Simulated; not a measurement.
# GaP (F-43m): modes against uniaxial strain along [110], part 2 of 2

Aim: how do the optical modes of GaP (F-43m) shift and split under this strain?

DFT LDA, scalar-relativistic, plane waves, PAW; PAW set soft_1.

So far, gap on the k-mesh (eV): step 2 (bringing the structure to rest) 1.43; step 3 (tight relaxation) 1.39; step 5 (relaxation of a member: uniaxial strain of +4 % along [110]) 0.933. Also mean static dielectric tensor (ions relaxed, fixed cell): step 4 (zone-centre response at rest) 12.5.

## (7) Relaxation of a member: uniaxial strain of -4 % along [110] (continued)

The steps of the relaxation:

| step | energy less that of the first step (eV) | largest force component (eV/Å) | pressure (GPa) | volume (Å³) |
| --- | --- | --- | --- | --- |
| 1 | 0.0000 | 0.1030 | 2.61 | 38.13 |
| 2 | -0.0007 | 0.0464 | 2.24 | 38.26 |
| 3 | -0.0008 | 0.0008 | 2.12 | 38.30 |
| 4* | -0.0008 | 0.0008 | 2.12 | 38.30 |

Relaxation steps marked * repeat the geometry before them on a plane-wave basis chosen anew for their cell, so energy and pressure can jump there.

The run keeps the 4 symmetry operations that it works with, so distortions that break them were not tested.

| conventional cell, symmetrised | before | after | change |
| --- | --- | --- | --- |
| a (Å) | 3.660 | 3.660 | +0.0 % |
| b (Å) | 3.816 | 3.817 | +0.0 % |
| c (Å) | 5.461 | 5.483 | +0.4 % |
| volume (Å³/atom) | 19.07 | 19.15 | +0.4 % |

The relaxed structure:

```cif
data_structure
_symmetry_space_group_name_H-M 'P 1'
_symmetry_Int_Tables_number 1
_cell_length_a 3.8089
_cell_length_b 3.8089
_cell_length_c 3.6598
_cell_angle_alpha 61.287
_cell_angle_beta 61.287
_cell_angle_gamma 60.144
_cell_volume 38.30
loop_
_atom_site_label
_atom_site_type_symbol
_atom_site_fract_x
_atom_site_fract_y
_atom_site_fract_z
_atom_site_occupancy
P1 P 0.74691 0.74691 0.75309 1
Ga2 Ga 0.00309 0.00309 0.99691 1
```

This step gave:

```
pressure          : 2.116 GPa
gap on the k-mesh : 0.9548 eV
volume per atom   : 19.15 Å³
```

The largest force component left is 0.78 meV/Å.

For the gap on the k-mesh, step 5 gave 0.933 eV; this run, with strain -4 %, gives 0.955 eV.

## (8) Zone-centre modes of the member: uniaxial strain of -4 % along [110]

The zone-centre modes follow for uniaxial strain of -4 % along [110].

input.yaml reads:

```yaml
crystal:
  lattice:
    - [-0.055655391, 2.6435328551, 2.7416445833]
    - [2.6435328551, -0.055655391, 2.7416445833]
    - [2.5878774641, 2.5878774641, 0.0]
  atoms:
    - { symbol: P, position: [0.7469094423, 0.7469094423, 0.7530905577] }
    - { symbol: Ga, position: [0.0030905577, 0.0030905577, -0.0030905577] }
kpoints:
  mp_grid: { grid: [12, 12, 12] }
hamiltonian:
  xc: lda
  pseudopotentials: { kind: paw, paw: { folder: soft_1 }, xc_functional: pbe }
scf:
  occupations: { method: fixed }
output:
  eigenvalues: true
phonons:
  method: dfpt
```

Run with:

```
$ dft run input.yaml --threads 4 --pin off --max-ram 10240MiB --backend cpu --events-out ev --progress --plain --runs-dir out
```

The job ended after 33 s (4 threads of Arm Neoverse V1, shared host; peak memory 0.92 GiB).

This step gave:

```yaml
sum_rule_residual_before_enforcement: 1.58e-4 eV/Å²
highest_optical_mode_at_the_zone_centre_no_lo_to_term: 376.8 cm⁻¹
lowest_optical_zone_centre_mode: 368.1 cm⁻¹
```

Without the LO-TO term. Patterns of degenerate modes are one choice out of their space. Modes at Γ, with each element's share of the kinetic energy:

| mode | frequency (cm⁻¹) | symmetry | P % | Ga % |
| --- | --- | --- | --- | --- |
| 1 | 0.0 | acoustic | 31 | 69 |
| 2 | 0.0 | acoustic | 31 | 69 |
| 3 | 0.0 | acoustic | 31 | 69 |
| 4 | 368.1 | B2 | 69 | 31 |
| 5 | 376.5 | A1 | 69 | 31 |
| 6 | 376.8 | B1 | 69 | 31 |

Without the LO-TO term the lowest optical mode is real, 368 cm⁻¹, and the highest lies at 376.8 cm⁻¹.

## (9) All members side by side

The members are set side by side, also those not shown above.

Stress is positive in compression; energies are extrapolated to zero smearing, and E0 is that at rest; the edges not held and the atoms are relaxed in each cell. State of the crystal along the series:

| strain (%) | stress along the axis (GPa) | free strain along [-110] (%) | free strain along [001] (%) | E - E0 (meV/atom) | gap on mesh (eV) |
| --- | --- | --- | --- | --- | --- |
| -4 | 6.355 | 0.1292 | 1.704 | 15.28 | 0.9548 |
| -3 | 4.664 | 0.0925 | 1.289 | 8.445 | 1.071 |
| -2 | 3.041 | 0.05527 | 0.8657 | 3.687 | 1.182 |
| -1 | 1.488 | 0.02595 | 0.4366 | 0.9053 | 1.287 |
| 0 | 0.002337 | 0 | 0 | 0 | 1.387 |
| 1 | -1.419 | -0.02033 | -0.4409 | 0.8705 | 1.296 |
| 2 | -2.774 | -0.03753 | -0.8894 | 3.422 | 1.193 |
| 3 | -4.064 | -0.05031 | -1.345 | 7.56 | 1.066 |
| 4 | -5.288 | -0.05899 | -1.807 | 13.19 | 0.9326 |

Without the LO-TO term; optical modes are counted from below at rest and tracked from member to member by their patterns, and modes that stay within 0.3 cm⁻¹ of each other stand once; labels, where given, are those at rest; the edges not held and the atoms are relaxed in each cell. Optical modes along the series:

| strain (%) | optical mode 1 T2, moving along [110] (cm⁻¹) | optical mode 2 T2, moving along [001] (cm⁻¹) | optical mode 3 T2, moving along [-110] (cm⁻¹) |
| --- | --- | --- | --- |
| -4 | 376.8 | 376.5 | 368.1 |
| -3 | 374.6 | 373.5 | 367.1 |
| -2 | 371.9 | 370.6 | 366.3 |
| -1 | 368.6 | 367.8 | 365.6 |
| 0 | 365 | 365 | 365 |
| 1 | 360.8 | 362.2 | 364.5 |
| 2 | 356.2 | 359.6 | 364.2 |
| 3 | 351.2 | 357 | 363.9 |
| 4 | 345.7 | 354.5 | 363.9 |

Value and slope at zero strain of a cubic (a lower polynomial where under five rows exist) through the rows within 2 % of rest. Slopes at rest:

| mode | frequency (cm⁻¹) | shift per percent of strain (cm⁻¹) | shift per GPa of compressive stress (cm⁻¹) |
| --- | --- | --- | --- |
| optical mode 1 T2, moving along [110] | 365 | -3.92 | 2.7 |
| optical mode 2 T2, moving along [001] | 365 | -2.76 | 1.9 |
| optical mode 3 T2, moving along [-110] | 365 | -0.53 | 0.36 |

## (10) Results

```
members                                                          : 9
highest optical mode at the zone centre (no LO-TO term), at rest : 365.0 cm⁻¹
Young’s modulus along [110]                                      : 145 GPa
optical mode 1 T2, moving along [110], shift per percent         : -3.92 cm⁻¹
optical mode 2 T2, moving along [001], shift per percent         : -2.76 cm⁻¹
optical mode 3 T2, moving along [-110], shift per percent        : -0.53 cm⁻¹
```

**Reading.** The stress changes by 1.45 GPa for each percent, a Young’s modulus of 145 GPa along [110]. For each percent the free edges respond with -0.02 % along [-110] and -0.44 % along [001]. The strain lowers the symmetry: the level at 365.0 cm⁻¹ splits, into 376.8, 376.5 and 368.1 cm⁻¹ at -4 %. The fastest shift in the table of slopes is -3.9 cm⁻¹ for each percent (optical mode 1 T2, moving along [110]), or 2.7 cm⁻¹ for each GPa of compressive stress. For small strain, the measured shift of a line that Raman or infrared light can see, divided by its slope, estimates the stress, if the state of stress is of this kind. For infrared-active modes these slopes hold for the transverse lines; longitudinal ones carry the field and shift otherwise. With the field response the log warns that the k mesh is coarse for the force constants too, so the frequencies are to be taken as unconverged. These are harmonic frequencies at zero temperature: anharmonic shifts, linewidths and thermal expansion are left out. The PAW files were made for PBE; the program adapts parts of them to the functional of the run, but their partial waves stay those of PBE, an approximation that was not tested in this session. Only the zone centre was solved, so an instability at another wavevector cannot show here.

[Logs are printed without paths, hosts, clocks, repeated set-up lines and the standing remarks that a program may print on its own settings, such as how far it seeks lower states.]

[Hosts, paths, dates, database ids (printed as entryN), source tags and the programs' standing remarks are cut or masked in the printed files.]
